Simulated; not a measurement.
# Angle-resolved view of four-layer T-CdBr2

Wanted: the bands by layer, the work function or ionisation potential, and valence spectra of four-layer T-CdBr2. Spin–orbit coupling is left out of the bands unless a step names it.

Method: DFT, PBEsol, plane-wave PAW, default files, scalar-relativistic.

## Step 1: Set-up

The cell holds 12 atoms: 8 Br and 4 Cd. Cell: a = 3.916 Å, b = 3.916 Å, c = 36.982 Å, α = 90.0°, β = 90.0°, γ = 120.0°. It derives from CdBr2. How the cell was made: sheets cut from a layered crystal; 4 sheets. Regions: L1, 1 atom (1 Br); L2, 1 atom (1 Cd); L3, 1 atom (1 Br); rest, 9 atoms (6 Br and 3 Cd). Vacuum lies along c.

## Step 2: Bands by layer

The main run: bands along the zone's path, each state's share in the top and middle regions, the DOS and the planar potential.

The input, input.yaml:

```yaml
crystal:
  lattice:
    - [3.9163982836, 0.0, 0.0]
    - [-1.9581991418, 3.391700405, 0.0]
    - [0.0, 0.0, 36.98175]
  atoms:
    - { symbol: Br, position: [0.3333333333, 0.6666666667, 0.7888224376] }
    - { symbol: Cd, position: [0.6666666667, 0.3333333333, 0.7462678033] }
    - { symbol: Br, position: [0.0, 0.0, 0.7039495984] }
    - { symbol: Br, position: [0.6666666667, 0.3333333333, 0.6242240978] }
    - { symbol: Cd, position: [0.3333333333, 0.6666666667, 0.5819582179] }
    - { symbol: Br, position: [0.0, 0.0, 0.5396792555] }
    - { symbol: Br, position: [0.3333333333, 0.6666666667, 0.4603023647] }
    - { symbol: Cd, position: [0.6666666667, 0.3333333333, 0.4180424207] }
    - { symbol: Br, position: [0.0, 0.0, 0.3757592056] }
    - { symbol: Br, position: [0.6666666667, 0.3333333333, 0.2960545954] }
    - { symbol: Cd, position: [0.3333333333, 0.6666666667, 0.2537502812] }
    - { symbol: Br, position: [0.0, 0.0, 0.2111897219] }
kpoints:
  mp_grid: { grid: [12, 12, 1] }
scf:
  occupations: { method: fermi_dirac, width: 0.02 }
  n_extra_bands: 18
hamiltonian:
  xc: pbesol
  pseudopotentials: { kind: paw }
output:
  forces: true
  write_potential: true
  volumetric_format: []
  dos:
    projected: true
    de: 0.05
    e_range: [-30, 12]
    method: { smearing: { sigma: 0.12, scheme: gaussian } }
  eigenstates:
    kpoints:
      - [0.33333333, 0.33333333, 0.0]
      - [0.3125, 0.3125, 0.0]
      - [0.29166667, 0.29166667, 0.0]
      - [0.27083333, 0.27083333, 0.0]
      - [0.25, 0.25, 0.0]
      - [0.22916667, 0.22916667, 0.0]
      # [... 30 more points ...]
      - [0.375, 0.25, 0.0]
      - [0.35416667, 0.29166667, 0.0]
    e_range: [-8.0, 6.0]
    unfold:
      supercell_matrix: [[1, 0, 0], [0, 1, 0], [0, 0, 1]]
      layers:
        axis: 3
        edges: [0.103028, 0.274902, 0.436291, 0.563721, 0.725108, 0.896983]
```

Started as:

```bash
> dft run input.yaml --threads 8 --pin off --max-ram 20480MiB --backend cpu --events-out ev --progress --plain --runs-dir out
```

Numbers of over 12 decimals in the logs are rounded to 6 here.

The log of the run:

```text
scf.n_extra_bands = 18 over 68 filled bands (N_el = 136.0): the run solves 86 bands
Engine: dft, aarch64-unknown-linux-gnu
Pseudopotentials: kind: paw
Pseudopotential: Br, paw, valence charge 7, recommended cutoff 420 eV (normal), Br.paw
Pseudopotential: Cd, paw, valence charge 20, recommended cutoff 420 eV (normal), Cd.paw
Functional definition: PBEsol
  exchange = pbesol_x
  correlation = pbesol_c
Crystal: 12 atoms, lattice volume = 491.238 Å³
Basis set: ecut = 420 eV, 9711 PW (Γ), exchange–correlation on 54×54×500 points (8 copies of the dense FFT grid, shifted against one another)
Bands: 86, of which v1, the nominal top of the filled ones, is band 68 counted from 1 (67 counted from 0)
Symmetry: 6 space group operations
Space group: P3m1 (ITA 156), of the structure as read, at distance tolerance 7.9e-5 Å
k-points: 19 of 144 (time reversal used)
Non-local potential: Br, projectors of the file, l = 0: 2, l = 1: 2, l = 2: 2
Non-local potential: Cd, projectors of the file, l = 0: 3, l = 1: 2, l = 2: 2, l = 3: 1
PAW form: soft (Blöchl's): semilocal exchange-correlation on the pseudo side does not see the compensation charge
PAW frozen core: Br, regenerated for the run's functional, and the local potential with it (the file was generated under x = pbe(κ = 0.804, μ = 0.219515), c = pbe(β = 0.066725))
PAW frozen core: Cd, regenerated for the run's functional, and the local potential with it (the file was generated under x = pbe(κ = 0.804, μ = 0.219515), c = pbe(β = 0.066725))
PAW one-centre angular grid: Br, 110 points (default); XC on 64 Gauss nodes
PAW one-centre angular grid: Cd, 590 points (default); XC on 64 Gauss nodes
Initial density: superposition of atomic densities (neutral atoms: chi_scale 0, normalization atom), corrected by the library's trained network
Initial wavefunctions: pseudopotential atomic-orbital guess
Functional: x = pbesol(κ = 0.804, μ = 0.123457), c = pbesol(β = 0.046)
SCF iter   1: F=—  HF=-54638.212097 eV  |F-HF|=—  |Δ(HF+E_count)|=         —  Δρ=2.88e-3  dr2=4.17e-2  ethr=1.77e-3  ⟨swp⟩=10.8  Hψ=8293  notcnv=0  defer=76
preconditioner: auto → Resta (q_TF=auto, 2.203 Å⁻¹)  ε∞=2.9  [insulator: Δε(μ)=2.865 eV  Ē_g=12.239 eV  σ=0.020 eV  W_gap=1.00  n_scr=114 (ndim 8)  ℏωp=17.1 eV  f_vac=0.357  D(μ)=0.00/eV (n_scr^D=0)  ε∞_Penn≈2.9  vacuum switching on, ρ_ref=1.1e-2 e/Å³]
SCF iter   2: F=—  HF=-54638.210801 eV  |F-HF|=—  |Δ(HF+E_count)|=   1.30e-3  Δρ=1.20e-3  dr2=1.03e-2  ethr=3.06e-5  ⟨swp⟩=2.6  Hψ=3213  notcnv=0  defer=258
SCF iter   3: F=—  HF=-54638.209064 eV  |F-HF|=—  |Δ(HF+E_count)|=   1.74e-3  Δρ=4.51e-4  dr2=1.04e-3  ethr=7.55e-6  ⟨swp⟩=2.0  Hψ=2391  notcnv=0  defer=258
SCF iter   4: F=—  HF=-54638.208940 eV  |F-HF|=—  |Δ(HF+E_count)|=   1.24e-4  Δρ=1.48e-4  dr2=8.56e-5  ethr=7.67e-7  ⟨swp⟩=2.2  Hψ=2213  notcnv=0  defer=258
SCF iter   5: F=—  HF=-54638.208982 eV  |F-HF|=—  |Δ(HF+E_count)|=   4.23e-5  Δρ=3.45e-5  dr2=1.18e-5  ethr=6.29e-8  ⟨swp⟩=2.1  Hψ=2233  notcnv=0  defer=258
SCF iter   6: F=—  HF=-54638.208984 eV  |F-HF|=—  |Δ(HF+E_count)|=   1.42e-6  Δρ=9.63e-6  dr2=1.54e-6  ethr=8.67e-9  ⟨swp⟩=2.0  Hψ=2323  notcnv=0  defer=258
SCF iter   7: F=—  HF=-54638.208984 eV  |F-HF|=—  |Δ(HF+E_count)|=   1.36e-7  Δρ=4.30e-6  dr2=1.35e-7  ethr=1.13e-9  ⟨swp⟩=2.0  Hψ=1889  notcnv=0  defer=258
SCF iter   8: F=-54638.208984 eV  HF=-54638.208984 eV  |F-HF|=3.56e-9  |Δ(HF+E_count)|=   7.23e-8  Δρ=8.35e-7  dr2=4.56e-9  ethr=7.35e-11  ⟨swp⟩=24.1  Hψ=14251  notcnv=0
SCF 1 converged in 8 iterations: F = -54638.208984 eV  dr2 = 4.56e-9
  greatest PAW one-centre occupation: 1.000 electrons in one spin orbital (limit 2), on the Cd atom at site 7 (counted from 0), in its partial waves of l = 0
NSCF: frozen V_eff on 38 k-points
WARN: The output density's exchange-correlation potential varies sharply where the density is thin. Do not read a vacuum level from v_tot or v_xc, or from such a field of the output density. On a cell that repeats whose density bears no net charge and no dipole along the vacuum's axis use v_es (v_loc + v_h of the components); under efield.dipole_correction with no amplitude use v_es + v_field, which holds any externa [...]
SCF converged after 8 iterations
Free energy (F): -54638.208984 eV
Harris-Foulkes:  -54638.208984 eV  (|F-HF|=3.56e-9)
Internal energy: -54638.208984 eV  (E = F + TS)
E sigma→0 (E₀):  -54638.208984 eV
Fermi energy:    2.343232 eV
--- Per-component energies (eV) ---
  E_band       = -2736.017982
  E_kinetic    = 3087.257165
  E_local      = -118215.647647  (includes V_loc(G=0)·N_el)
  E_nonlocal   = 718.014173
  E_hartree    = 57823.710224
  E_xc         = -2791.149347
  E_vxc        = -1711.240214  (∫ρ·V_xc dr)
  E_paw        = -33685.000197  (= ΣΔE_a)
  E_vpaw       = -2261.824303  (= ΣTr[D̂ρ^β])
  E_aug_tail   = 0.000046  (compensation charges beyond the density's cutoff)
  E_ewald      = 38422.500598
  E_core_change = 2.106001  (= ΣΔE_core)
  E_smearing   = -0.000000  (= −TS)
  E_closure    = 0.000000  (closes the sum)
  Σ components = -54638.208984   (vs F -54638.208984, Δ=0.00e0)
--- Forces (eV/Å), atoms counted from 1 ---
  atom   1  Br     0.00000000    -0.00000000     0.04830038
  atom   2  Cd    -0.00000000    -0.00000000     0.05268016
  atom   3  Br    -0.00000000     0.00000000     0.02666591
  atom   4  Br     0.00000000     0.00000000    -0.00818523
  atom   5  Cd     0.00000000     0.00000000     0.00112543
  atom   6  Br     0.00000000    -0.00000000     0.01398461
  atom   7  Br     0.00000000    -0.00000000    -0.01344580
  atom   8  Cd     0.00000000    -0.00000000    -0.00189212
  atom   9  Br     0.00000000     0.00000000     0.00886201
  atom  10  Br     0.00000000     0.00000000    -0.02655506
  atom  11  Cd     0.00000000     0.00000000    -0.05317199
  atom  12  Br    -0.00000000    -0.00000000    -0.04836640
  max |Σ_I F_I| component: 1.90e-6 eV/Å
--- Band table (eV; the first three rows and the last of 19) ---
  k-point 0: bands = [... 64 lower, 0.8349, 0.8349, 0.8653, 0.8653, 3.7654, 4.1050, 4.5614, 4.9876, ... 14 higher]
  k-point 1: bands = [... 64 lower, 0.7210, 0.7635, 0.8262, 0.8619, 4.0821, 4.3579, 4.7380, 5.0901, ... 14 higher]
  k-point 2: bands = [... 64 lower, 0.7227, 0.7588, 0.8014, 0.8500, 4.7134, 4.8549, 5.0480, 5.2158, ... 14 higher]
  k-point 18: bands = [... 64 lower, 0.2959, 0.3016, 0.4425, 0.6646, 5.2379, 5.2529, 5.2779, 5.2963, ... 14 higher]
```

Run time: 45 s. Hardware: 8 threads of Arm Neoverse V2, shared host; peak memory 2.7 GiB.

The column dr2 measures how far the density is from self-consistency, as an energy; F and HF (Harris–Foulkes) agree once it is small.

Numbers from this step:

* free energy: -54638.2090 eV
* Fermi energy: 2.343 eV
* symmetry operations: 6
* gap on the k-mesh: 2.900 eV
* zero of energy: valence-band maximum
* share of occupied states in no projected shell: 0.0082 of the occupied states in the window
* ionisation potential, upper face: 7.071 eV
* upper vacuum level less the lowest empty level (Kohn–Sham affinity): 4.171 eV
* ionisation potential, lower face: 7.071 eV

A(k,E), total over k along the path and E. Zero: valence-band maximum.

Ten even steps from '_' (0.1 eV⁻¹) to '@' (14.0 eV⁻¹), each cell a mean:
```
________________..::..______..::::::::::::::::::::..________
____________________::--::::::..____________________________
..............__________....______________________________..
::::::::::::::::::::............::::::::......__....::--::::
__________________................____....::::::::::..______
______________________........______________________________
____________________________________________________________
____________________________________________________________
____________________________________________________________
____________________________________________________________
________..........::::------::::::::................________
--============++**##%%@@@@@@@@##++++++++++++++++++++======--
--------==++++++**####**++**######**==----::::::::----------
....::========++++==::::::::::--==++++++++++++++++==--::....
++++============::..____________..----::::::::----==++++++++
****++====--::____________________....--::::........::==++**
::::::::........::::::::::::::::::......::------------::::::
----------::::::::..............::::::::--------------------
____________________________________________........________
____________________________________________________________
____________________________________________________________
____________________________________________________________
```
Columns: k along the path (Å⁻¹) from 0 to 2.53; rows upwards: E (eV) from -6.22 to 6.19.

A(k,E), top over k along the path and E. Zero: valence-band maximum.

Values in eV⁻¹, 12 rows by 16 columns, each cell a mean:
```
0.07 0.08 0.09 0.11 0.22 0.46 0.35 0.41 0.45 0.40 0.41 0.44 0.45 0.29 0.08 0.07
0.49 0.47 0.47 0.48 0.36 0.20 0.27 0.22 0.24 0.38 0.27 0.13 0.10 0.15 0.37 0.49
0.13 0.14 0.14 0.13 0.25 0.44 0.42 0.44 0.39 0.25 0.36 0.49 0.51 0.47 0.24 0.13
0.03 0.03 0.03 0.03 0.04 0.08 0.17 0.13 0.05 0.04 0.04 0.06 0.06 0.05 0.04 0.03
0.04 0.04 0.04 0.04 0.05 0.06 0.07 0.07 0.06 0.05 0.05 0.05 0.05 0.04 0.04 0.04
0.11 0.13 0.15 0.18 0.22 0.34 0.50 0.44 0.31 0.25 0.22 0.21 0.20 0.16 0.13 0.11
0.91 0.88 0.94 1.13 1.33 1.68 1.64 1.68 1.56 1.16 0.97 0.92 0.91 0.93 0.92 0.91
0.57 0.77 0.92 1.04 0.98 0.52 0.37 0.40 0.67 1.02 0.97 0.96 0.96 0.96 0.80 0.57
1.15 0.95 0.72 0.38 0.20 0.20 0.22 0.21 0.20 0.29 0.54 0.54 0.45 0.53 0.85 1.14
0.54 0.54 0.53 0.51 0.48 0.44 0.42 0.43 0.46 0.50 0.53 0.61 0.70 0.65 0.57 0.54
0.07 0.07 0.06 0.05 0.04 0.04 0.04 0.04 0.04 0.05 0.06 0.08 0.09 0.09 0.08 0.07
0.02 0.02 0.02 0.02 0.02 0.02 0.02 0.02 0.02 0.02 0.02 0.02 0.02 0.02 0.02 0.02
```
Columns: k along the path (Å⁻¹) from 0 to 2.53; rows upwards: E (eV) from -6.22 to 6.19.

A(k,E), middle over k along the path and E. Zero: valence-band maximum.

Ten even steps from '_' (0.02 eV⁻¹) to '@' (3.17 eV⁻¹), each cell a mean:
```
________________..::..______..::::........::::::::..________
____________________..::::::::..____________________________
________________________....________________________________
::::::::....::::::................::::......______....::::::
__________________................______............________
______________________........______________________________
____________________________________________________________
____________________________________________________________
____________________________________________________________
____________________________________________________________
________..........::::------::::::::................________
------------==++**##%%@@@@@@%%##++++======++++++++====------
----------==++++++**##**++****####++==--::::::::::::--------
....::--====--==++==--::::::::--==++++++++========--::::....
======------====::..__________....----::::::::----==========
++++====----::____________________....::::..........::--++++
....::..................................::::--------::::::..
::::::::::::::::....................::::::::::::::::::::::::
______________________________________________....__________
____________________________________________________________
____________________________________________________________
____________________________________________________________
```
Columns: k along the path (Å⁻¹) from 0 to 2.53; rows upwards: E (eV) from -6.22 to 6.19.

Peaks of A(k,E) at the labelled points: for each region the eleven nearest the zero at most, each over 6 % of that point's highest, and the highest may be left out; weight and spread sum the levels within three half widths or 0.3 eV, so near peaks share levels. Peaks of the spectral function, the first 40 of 55 rows:

| point | weight on | E (eV) | A (1/eV) | weight near the peak | rms spread of levels (eV) |
| --- | --- | --- | --- | --- | --- |
| K | total | -3.7 | 6.741 | 4 | 0.031 |
| K | total | -2.5 | 10.99 | 12 | 0.229 |
| K | total | -2.2 | 10.22 | 12 | 0.229 |
| K | total | -0.58 | 9.273 | 8 | 0.215 |
| K | total | 4.4 | 6.378 | 4 | 0.022 |
| K | top | -3.68 | 1.047 | 0.609 | 0.005 |
| K | top | -2.42 | 1.878 | 1.82 | 0.192 |
| K | top | -0.6 | 1.587 | 1.235 | 0.167 |
| K | top | 4.42 | 1.118 | 0.699 | 0.02 |
| K | middle | -3.72 | 1.29 | 0.745 | 0.005 |
| K | middle | -2.58 | 2.195 | 2.499 | 0.252 |
| K | middle | -2.18 | 2.007 | 2.499 | 0.252 |
| K | middle | -0.6 | 1.815 | 1.653 | 0.243 |
| K | middle | 4.4 | 1.04 | 0.649 | 0.02 |
| Γ | total | -3.54 | 3.5 | 4 | 0.248 |
| Γ | total | -1.56 | 2.824 | 2 | 0.209 |
| Γ | total | -0.54 | 15.46 | 18 | 0.256 |
| Γ | total | -0.1 | 14.66 | 17 | 0.246 |
| Γ | total | 2.94 | 2.348 | 2 | 0.17 |
| Γ | total | 3.24 | 2.512 | 3 | 0.326 |
| Γ | total | 3.7 | 2.43 | 3 | 0.36 |
| Γ | total | 4.12 | 2.286 | 2 | 0.213 |
| Γ | total | 5.24 | 6.514 | 4 | 0.016 |
| Γ | top | -3.3 | 0.701 | 0.682 | 0.207 |
| Γ | top | -0.52 | 2.063 | 2.502 | 0.254 |
| Γ | top | -0.08 | 2.242 | 2.295 | 0.234 |
| Γ | top | 3.24 | 0.534 | 0.591 | 0.3 |
| Γ | top | 3.68 | 0.499 | 0.576 | 0.324 |
| Γ | top | 5.24 | 0.931 | 0.565 | 0.013 |
| Γ | middle | -3.68 | 0.621 | 0.493 | 0.184 |
| Γ | middle | -1.56 | 0.687 | 0.426 | 0.199 |
| Γ | middle | -0.56 | 3.473 | 4.072 | 0.252 |
| Γ | middle | -0.12 | 3.287 | 4.072 | 0.252 |
| Γ | middle | 2.92 | 0.483 | 0.322 | 0.146 |
| Γ | middle | 3.72 | 0.408 | 0.491 | 0.325 |
| Γ | middle | 4.12 | 0.526 | 0.413 | 0.207 |
| Γ | middle | 5.24 | 1.364 | 0.846 | 0.019 |
| M | total | -3.82 | 6.641 | 4 | 0.051 |
| M | total | -3.14 | 6.31 | 4 | 0.082 |
| M | total | -1.6 | 10.62 | 8 | 0.126 |

The DOS has structure finer than the step of the table below, so its rows give means over 1 eV, whole bins alone (the curve runs from -15.8 to 7.75 eV). Peaks (eV: height): total -13.4: 42.1, -6.7: 90.5, -3.6: 18.3, -0.2: 25.8; Br 4p -3.6: 11.8, -1.5: 16.1, -0.2: 24.4, 4.3: 4.83; Cd 4d -6.7: 87.2; Cd 5s -13.7: 1.13, -3.6: 5.22, 4.3: 7.95; Cd 5p* 6.1: 7.23, 7.0: 7.07.

* holds the states left over by the projection beside any projected weight of its own. The DOS by E, zero at the valence-band maximum; means over each step; values in states/eV/cell:

| E (eV) | total | Br 4p | Cd 4d | Cd 5s | Cd 5p* | Br 4s |
| --- | --- | --- | --- | --- | --- | --- |
| -15 | 0 | 0 | 0 | 0 | 0 | 0 |
| -14 | 6.64 | 0.0442 | 0.0716 | 0.531 | 0.00136 | 5.99 |
| -13 | 9.36 | 0.0441 | 0.211 | 0.111 | 0.00189 | 8.97 |
| -12 | 0 | 0 | 0 | 0 | 0 | 0 |
| -11 | 0 | 0 | 0 | 0 | 0 | 0 |
| -10 | 0 | 0 | 0 | 0 | 0 | 0 |
| -9 | 0 | 0 | 0 | 0 | 0 | 0 |
| -8 | 0 | 0 | 0 | 0 | 0 | 0 |
| -7 | 38.5 | 1.26 | 36.9 | 0.0458 | 0.0373 | 0.252 |
| -6 | 1.50 | 0.0198 | 1.46 | 7.5e-4 | 6.9e-4 | 0.0139 |
| -5 | 0 | 0 | 0 | 0 | 0 | 0 |
| -4 | 6.15 | 3.96 | 0.195 | 1.75 | 0.0316 | 0.208 |
| -3 | 6.53 | 5.57 | 0.130 | 0.508 | 0.160 | 0.160 |
| -2 | 11.2 | 10.5 | 0.179 | 0.0670 | 0.335 | 0.0427 |
| -1 | 13.4 | 12.8 | 0.337 | 0.0395 | 0.244 | 0.0296 |
| 0 | 10.8 | 10.2 | 0.474 | 0.0138 | 0.0675 | 0.00712 |
| 1 | 0 | 0 | 0 | 0 | 0 | 0 |
| 2 | 0 | 0 | 0 | 0 | 0 | 0 |
| 3 | 0.195 | 0.0550 | 1.5e-4 | 0.108 | 0.00934 | 0.0219 |
| 4 | 7.29 | 2.40 | 0.00510 | 4.05 | 0.597 | 0.244 |
| 5 | 0.700 | 0.178 | 3.0e-4 | 0.282 | 0.224 | 0.0151 |
| 6 | 4.43 | 0.114 | 8.9e-4 | 0.0782 | 4.22 | 0.0109 |
| 7 | 6.38 | 0.165 | 0.00118 | 0.0530 | 6.16 | 0.00662 |

Sums over each group's atoms; a table of it gives point samples, which can step over narrow peaks. DOS of the group against E, zero at the valence-band maximum; 7 of 10 lines; values in states/eV:

| E (eV) | other layers: Br 4p | other layers: Cd 4d | layer 2: Cd 4d | layer 1: Br 4p | layer 3: Br 4p | other layers: Cd 5s | layer 2: Cd 5s |
| --- | --- | --- | --- | --- | --- | --- | --- |
| -14 | 0.0130 | 0.00187 | 4.6e-4 | 0.00157 | 0.00183 | 0.440 | 0.121 |
| -12 | 0 | 0 | 0 | 0 | 0 | 0 | 0 |
| -10 | 0 | 0 | 0 | 0 | 0 | 0 | 0 |
| -8 | 0 | 0 | 0 | 0 | 0 | 0 | 0 |
| -6 | 0 | 0 | 2.1e-5 | 0 | 0 | 0 | 0 |
| -4 | 0.924 | 0.0624 | 0.0103 | 0.0604 | 0.0912 | 0.404 | 0.0673 |
| -2 | 8.09 | 0.143 | 0.0434 | 1.21 | 1.27 | 0.0609 | 0.0151 |
| 0 | 6.97 | 0.319 | 0.0820 | 0.788 | 0.951 | 0.00415 | 0.00108 |
| 2 | 0 | 0 | 0 | 0 | 0 | 0 | 0 |
| 4 | 1.70 | 0.00456 | 0.00143 | 0.295 | 0.292 | 2.97 | 1.02 |
| 6 | 0.123 | 0.00110 | 2.7e-4 | 0.0211 | 0.0202 | 0.0904 | 0.0289 |

[end of part 1 of 2]

[Logs are printed without paths, hosts, clocks, repeated set-up lines and the standing remarks that a program may print on its own settings, such as how far it seeks lower states.]

[Hosts, paths, dates, database ids (printed as entryN), source tags and the programs' standing remarks are cut or masked in the printed files.]

[Maps of the electrostatic potential energy from the program leave out the sawtooth potential of an applied field or a dipole correction, so their vacuum need not be flat; work functions include it.]
